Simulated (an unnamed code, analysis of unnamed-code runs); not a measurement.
# CdP2(010): segregation of Cl_P

Question: does neutral Cl_P prefer the (010) surface of CdP2 or the inside, and by how much? The same defect is put at one site in each of several layers from the top towards the middle of one slab. Model: a cell of 48 host atoms with 1 P taken out and 1 Cl put in.

Method: plane-wave PAW DFT, PBE; a slab with vacuum, neutral defects, in the unnamed code.

### Step 1. The structure

The cell holds 48 atoms: 16 Cd, 31 P and 1 Cl. Its edges and angles: a = 10.395 Å, b = 9.941 Å, c = 23.000 Å, α = 90.0°, β = 90.0°, γ = 90.0°. It derives from CdP2 (space group Pna2_1), repeated 2×1×1. Vacuum lies along c. Nearest the centre at fractional (0.484, 0.540, 0.711): Cl24 at 0.00 Å, P17 at 2.07 Å, Cd29 at 2.74 Å, Cd31 at 2.92 Å, P41 at 3.15 Å, Cd6 at 3.41 Å, P42 at 3.70 Å, P22 at 3.89 Å.

Structure file:

```xyz
48
Lattice="10.3950 0.0000 0.0000 0.0000 9.9413 0.0000 0.0000 0.0000 23.0000" Properties=species:S:1:pos:R:3
Cd    1.2114    3.4462    9.3929
Cd    3.9675    6.4470    8.0591
Cd    1.1327    8.4605   10.8870
Cd    4.0718    2.1701    7.1808
Cd    1.3607    3.5166   14.9448
Cd    3.8447    6.5963   13.3909
Cd    1.5040    7.7529   15.8684
Cd    3.7476    1.4871   12.0927
P     3.0510    5.0884   10.2183
P     0.3093    4.5040    6.9223
P     3.0429   -0.0008    9.9917
P     0.4898    9.9423    7.3429
P     1.9977    1.1831    8.5022
P     4.6650    8.7877    8.9336
P     2.3785    4.5408    6.8924
P     4.5742    3.7584   11.1425
P     3.0668    5.4867   15.6821
P     0.4692    4.8292   12.7395
P     3.1019   -0.0286   15.6448
P     0.4581    9.9050   13.0372
P     2.0612    1.1495   14.0893
P     4.6228    8.7535   14.4743
P     1.9400    6.1628   11.7501
Cl    5.0277    5.3667   16.3430
Cd    6.4561    3.4764    9.4055
Cd    9.1597    6.4239    8.0619
Cd    6.3679    8.4577   10.9292
Cd    9.2874    2.1478    7.1658
Cd    6.5076    3.5323   14.9394
Cd    9.0626    6.4747   13.5938
Cd    6.6581    7.7412   15.8341
Cd    8.9667    1.4629   12.1162
P     8.2694    5.1151   10.2796
P     5.5042    4.5264    6.9197
P     8.2525    0.0047    9.9894
P     5.6828    9.9693    7.3666
P     7.2090    1.2019    8.5131
P     9.8449    8.7794    8.9070
P     7.5692    4.5380    6.8957
P     9.7718    3.7456   11.1822
P     8.1641    5.4095   16.0422
P     5.6184    4.8463   12.7281
P     8.2668   -0.0487   15.6713
P     5.6704    9.9680   13.0146
P     7.2687    1.1687   14.1078
P     9.8156    8.7222   14.5353
P     7.1725    6.1561   11.8511
P    10.1998    5.3127   16.3936
```

The cell's shortest repeat is 9.9 Å.

### Step 2. The clean slab

The slab is cut stoichiometric, symmetric and without a dipole, at the in-plane lattice of the database's bulk structure, and all its atoms relax. Miller indices refer to pymatgen's conventional standard cell, whose axes can be ordered otherwise than in the space-group symbol.

slab/input.yaml

```yaml
crystal:
  lattice:
    - [5.197511, 0.0, 0.0]
    - [0.0, 9.941283, 0.0]
    - [0.0, 0.0, 23.0]
  atoms:
    - { symbol: Cd, position: [0.2477379, 0.3470813, 0.4055754] }
    - { symbol: Cd, position: [0.7477379, 0.6529187, 0.3583209] }
    - { symbol: Cd, position: [0.2477379, 0.8470813, 0.4763727] }
    - { symbol: Cd, position: [0.7477379, 0.1529187, 0.2875236] }
    - { symbol: Cd, position: [0.2477379, 0.3470813, 0.6416791] }
    - { symbol: Cd, position: [0.7477379, 0.6529187, 0.5944246] }
    - { symbol: Cd, position: [0.2477379, 0.8470813, 0.7124764] }
    - { symbol: Cd, position: [0.7477379, 0.1529187, 0.5236273] }
    - { symbol: P, position: [0.5981211, 0.5064707, 0.4467601] }
    - { symbol: P, position: [0.0981211, 0.4935293, 0.3171363] }
    - { symbol: P, position: [0.5981211, 0.0064707, 0.4351881] }
    - { symbol: P, position: [0.0981211, 0.9935293, 0.3287082] }
    - { symbol: P, position: [0.401442, 0.1191727, 0.3679351] }
    - { symbol: P, position: [0.901442, 0.8808273, 0.3959612] }
    - { symbol: P, position: [0.401442, 0.6191727, 0.2779094] }
    - { symbol: P, position: [0.901442, 0.3808273, 0.4859869] }
    - { symbol: P, position: [0.5981211, 0.5064707, 0.6828637] }
    - { symbol: P, position: [0.0981211, 0.4935293, 0.5532399] }
    - { symbol: P, position: [0.5981211, 0.0064707, 0.6712918] }
    - { symbol: P, position: [0.0981211, 0.9935293, 0.5648119] }
    - { symbol: P, position: [0.401442, 0.1191727, 0.6040388] }
    - { symbol: P, position: [0.901442, 0.8808273, 0.6320649] }
    - { symbol: P, position: [0.401442, 0.6191727, 0.5140131] }
    - { symbol: P, position: [0.901442, 0.3808273, 0.7220906] }
basis:
  ecutwfc: 420
  xc_grid: 2
hamiltonian:
  xc: pbe
  pseudopotentials: { kind: paw, paw: { folder: soft_1 } }
kpoints:
  mp_grid: { grid: [4, 2, 1] }
scf:
  occupations: { method: fermi_dirac, width: 0.01 }
  max_iter: 80
relax:
  f_tol: 0.01
  max_steps: 100
  random_displacement: { amplitude: 0.03, seed: 3742 }
output:
  forces: true
  eigenvalues: true
```

Command:

```
> dft run input.yaml --threads 32 --pin off --max-ram 84787MiB --backend cuda --events-out ev --progress --plain --runs-dir out --max-vram 78GiB
```

Numbers of over 12 decimals in the logs are rounded to 6 here.

The log of the run:

```text
[... repeated set-up lines and file paths are left out, and long positions are rounded to six places ...]
[...]
Engine: dft, aarch64-unknown-linux-gnu
[...]
Pseudopotential: Cd, paw, valence charge 20, recommended cutoff 420 eV (normal), soft_1/Cd.paw
Pseudopotential: P, paw, valence charge 5, recommended cutoff 420 eV (normal), soft_1/P.paw
Functional definition: PBE
[...]
Crystal: 24 atoms, lattice volume = 1188.408 Å³
Basis set: ecut = 420 eV, 23281 PW (Γ), exchange–correlation on 72×144×320 points (8 copies of the dense FFT grid, shifted against one another)
Bands: 144, of which v1, the nominal top of the filled ones, is band 120 counted from 1 (119 counted from 0)
[...]
k-points: 6 of 8 (time reversal used)
[...]
Functional: x = pbe(κ = 0.804, μ = 0.219515), c = pbe(β = 0.066725)
[...]
SCF 1 converged in 13 iterations: F = -78123.179766 eV  dr2 = 2.30e-6
[...]
relax step   1: F+E_penalty+E_count = -78123.17976617 eV  Δ(F+E_penalty+E_count) = +0.000e0 eV  max|allowed force component| = 1.695e0 eV/Å  Δτ_max = 0.0000 Å  (13 SCF iters, dr2 threshold 2.50e-6 eV, [...]
[...]
relax step   9: F+E_penalty+E_count = -78125.03722354 eV  Δ(F+E_penalty+E_count) = -3.816e-2 eV  max|allowed force component| = 2.555e-1 eV/Å  Δτ_max = 0.1947 Å  (7 SCF iters, dr2 threshold 7.52e-6 eV [...]
[...]
relax step  39: F+E_penalty+E_count = -78125.51065467 eV  Δ(F+E_penalty+E_count) = -2.930e-4 eV  max|allowed force component| = 2.146e-2 eV/Å  Δτ_max = 0.0188 Å  (9 SCF iters, accepted)
[...]
--- Relaxed structure (40 steps of the walk, 37 accepted, 0 SCFs on fresh bases) ---
[...]
```

It took 31 s on 1 × NVIDIA GB200 with 32 threads of Arm Neoverse V2, shared host; peak memory 1.2 GiB.

The steps of the relaxation (22 of 40):

```tsv
step	energy less that of the first step (eV)	largest force component (eV/Å)
1	0.0000	1.6946
3	-1.3662	0.5481
5	-1.7222	0.1279
7	-1.7888	0.1077
8	-1.8193	0.1643
10	-1.9301	0.3056
12	-2.0890	0.5081
14	-2.1882	0.3343
16	-2.1841	0.2576
18	-2.2337	0.0191
20	-2.2341	0.0044
21	-2.2342	0.0027
23	-2.2342	0.0017
25	-2.2342	0.0025
27	-2.2343	0.0126
29	-2.2527	0.1554
31	-2.2654	0.0529
33	-2.3036	0.2196
34	-2.2583	0.7895
36	-2.3287	0.0493
38	-2.3306	0.0145
40	-2.3311	0.0081
```

Relaxation steps 16, 34, 37 were tried and not accepted.

The atoms that moved most (Å, from the sites as typed, ahead of the random displacement, the mean shift of all atoms taken out):

```tsv
atom	dx	dy	dz	length
P15	0.312	-1.563	0.293	1.620
P24	0.294	1.561	-0.303	1.617
Cd4	0.193	0.658	0.541	0.873
Cd7	0.191	-0.650	-0.540	0.867
P17	-0.148	0.432	0.136	0.477
P10	-0.130	-0.432	-0.134	0.471
P19	-0.020	-0.082	0.222	0.237
P12	-0.020	0.086	-0.220	0.237
```

The relaxed structure:

```
Cd P
1.0
     5.19751    0.00000    0.00000
     0.00000    9.94128    0.00000
     0.00000    0.00000   23.00000
Cd P
8 16
Direct
  0.24024 0.34175 0.41244
  0.75645 0.64526 0.35076
  0.22282 0.85112 0.47358
  0.78314 0.21876 0.31100
  0.25499 0.35363 0.64898
  0.74042 0.65757 0.58770
  0.28287 0.78133 0.68897
  0.72278 0.14797 0.52626
  0.59159 0.50944 0.44569
  0.07150 0.44971 0.31129
  0.58915 0.00011 0.43384
  0.09266 0.00189 0.31912
  0.38747 0.11949 0.36918
  0.89645 0.88259 0.38727
  0.45985 0.46167 0.29060
  0.88251 0.37870 0.48780
  0.56791 0.54960 0.68875
  0.09150 0.48999 0.55435
  0.59262 0.99787 0.68090
  0.08907 0.99900 0.56611
  0.39631 0.11664 0.61262
  0.88709 0.88000 0.63085
  0.38287 0.62066 0.51231
  0.95645 0.53752 0.70889
```

With the common shift taken out, atoms move by up to 1.62 Å from the bulk-cut sites, and by up to 0.54 Å along the normal.

On a dense mesh the slab's energy differs by 5 meV an atom, so the sampling is kept; the layers are compared at one sampling, where most of this error should cancel, which was not tested.

### Step 3. Does the supercell reconstruct?

The clean supercell is relaxed from displaced atoms, since a reconstruction that only the larger cell allows would otherwise be counted to the defect.

pristine.relax/input.yaml

```yaml
crystal:
  lattice:
    - [10.395022, 0.0, 0.0]
    - [0.0, 9.941283, 0.0]
    - [0.0, 0.0, 23.0]
  atoms:
    - { symbol: Cd, position: [0.12012146, 0.34175162, 0.4124414] }
    - { symbol: Cd, position: [0.37822495, 0.64525533, 0.35076126] }
    - { symbol: Cd, position: [0.11140878, 0.8511217, 0.47358493] }
    - { symbol: Cd, position: [0.39156848, 0.21876129, 0.31099669] }
[... 38 atom lines left out ...]
    - { symbol: P, position: [0.79631001, -0.00213004, 0.68090343] }
    - { symbol: P, position: [0.54453273, 0.99900201, 0.56611104] }
    - { symbol: P, position: [0.69815462, 0.11663895, 0.61261534] }
    - { symbol: P, position: [0.94354442, 0.88000315, 0.63084857] }
    - { symbol: P, position: [0.69143637, 0.62066208, 0.51230637] }
    - { symbol: P, position: [0.97822325, 0.53752308, 0.70889398] }
basis:
  ecutwfc: 420
  xc_grid: 2
hamiltonian:
  xc: pbe
  pseudopotentials: { kind: paw, paw: { folder: soft_1 } }
kpoints:
  mp_grid: { grid: [2, 2, 1] }
scf:
  occupations: { method: fermi_dirac, width: 0.01 }
  max_iter: 100
output:
  forces: true
relax:
  f_tol: 0.015
  max_steps: 80
  random_displacement: { amplitude: 0.05, seed: 3751 }
```

The log of the run:

```text
[...]
Crystal: 48 atoms, lattice volume = 2376.817 Å³
Basis set: ecut = 420 eV, 46507 PW (Γ), exchange–correlation on 144×144×320 points (8 copies of the dense FFT grid, shifted against one another)
Bands: 288, of which v1, the nominal top of the filled ones, is band 240 counted from 1 (239 counted from 0)
[...]
k-points: 4
[...]
SCF 3 converged in 15 iterations: F = -156250.955142 eV  dr2 = 5.01e-6
[...]
SCF 4 converged in 9 iterations: F = -156251.035639 eV  dr2 = 2.67e-6
[...]
SCF 5 converged in 7 iterations: F = -156251.075219 eV  dr2 = 1.12e-5
[...]
relax step   9: F+E_penalty+E_count = -156251.16311358 eV  Δ(F+E_penalty+E_count) = -2.092e-3 eV  max|allowed force component| = 2.679e-2 eV/Å  Δτ_max = 0.0136 Å  (8 SCF iters, accepted)
[...]
relax step  10: F+E_penalty+E_count = -156251.12854692 eV  Δ(F+E_penalty+E_count) = +3.457e-2 eV  max|allowed force component| = 1.683e-1 eV/Å  Δτ_max = 0.1500 Å  (11 SCF iters, rejected (line search) [...]
[...]
relax step  13: F+E_penalty+E_count = -156251.16614089 eV  Δ(F+E_penalty+E_count) = -1.054e-3 eV  max|allowed force component| = 8.852e-3 eV/Å  Δτ_max = 0.0213 Å  (9 SCF iters, accepted)
[...]
--- Relaxed structure (13 steps of the walk, 10 accepted, 0 SCFs on fresh bases) ---
[...]
```

Run time: 12 s. Hardware: 1 × NVIDIA GB200 with 32 threads; peak memory 1.5 GiB; 48 s of CPU time.

Atoms end at most 0.25 Å from the small cell's positions: the larger cell lets the slab distort, and the defects are built on the new structure.

(Continued in part 2 of 2.)

[Logs are printed without paths, hosts, clocks, repeated set-up lines and the standing remarks that a program may print on its own settings, such as how far it seeks lower states.]

[Hosts, paths, dates, database ids (printed as entryN), source tags and the programs' standing remarks are cut or masked in the printed files.]

[Maps of the electrostatic potential energy from the unnamed code leave out the sawtooth potential of an applied field or a dipole correction, so their vacuum need not be flat.]
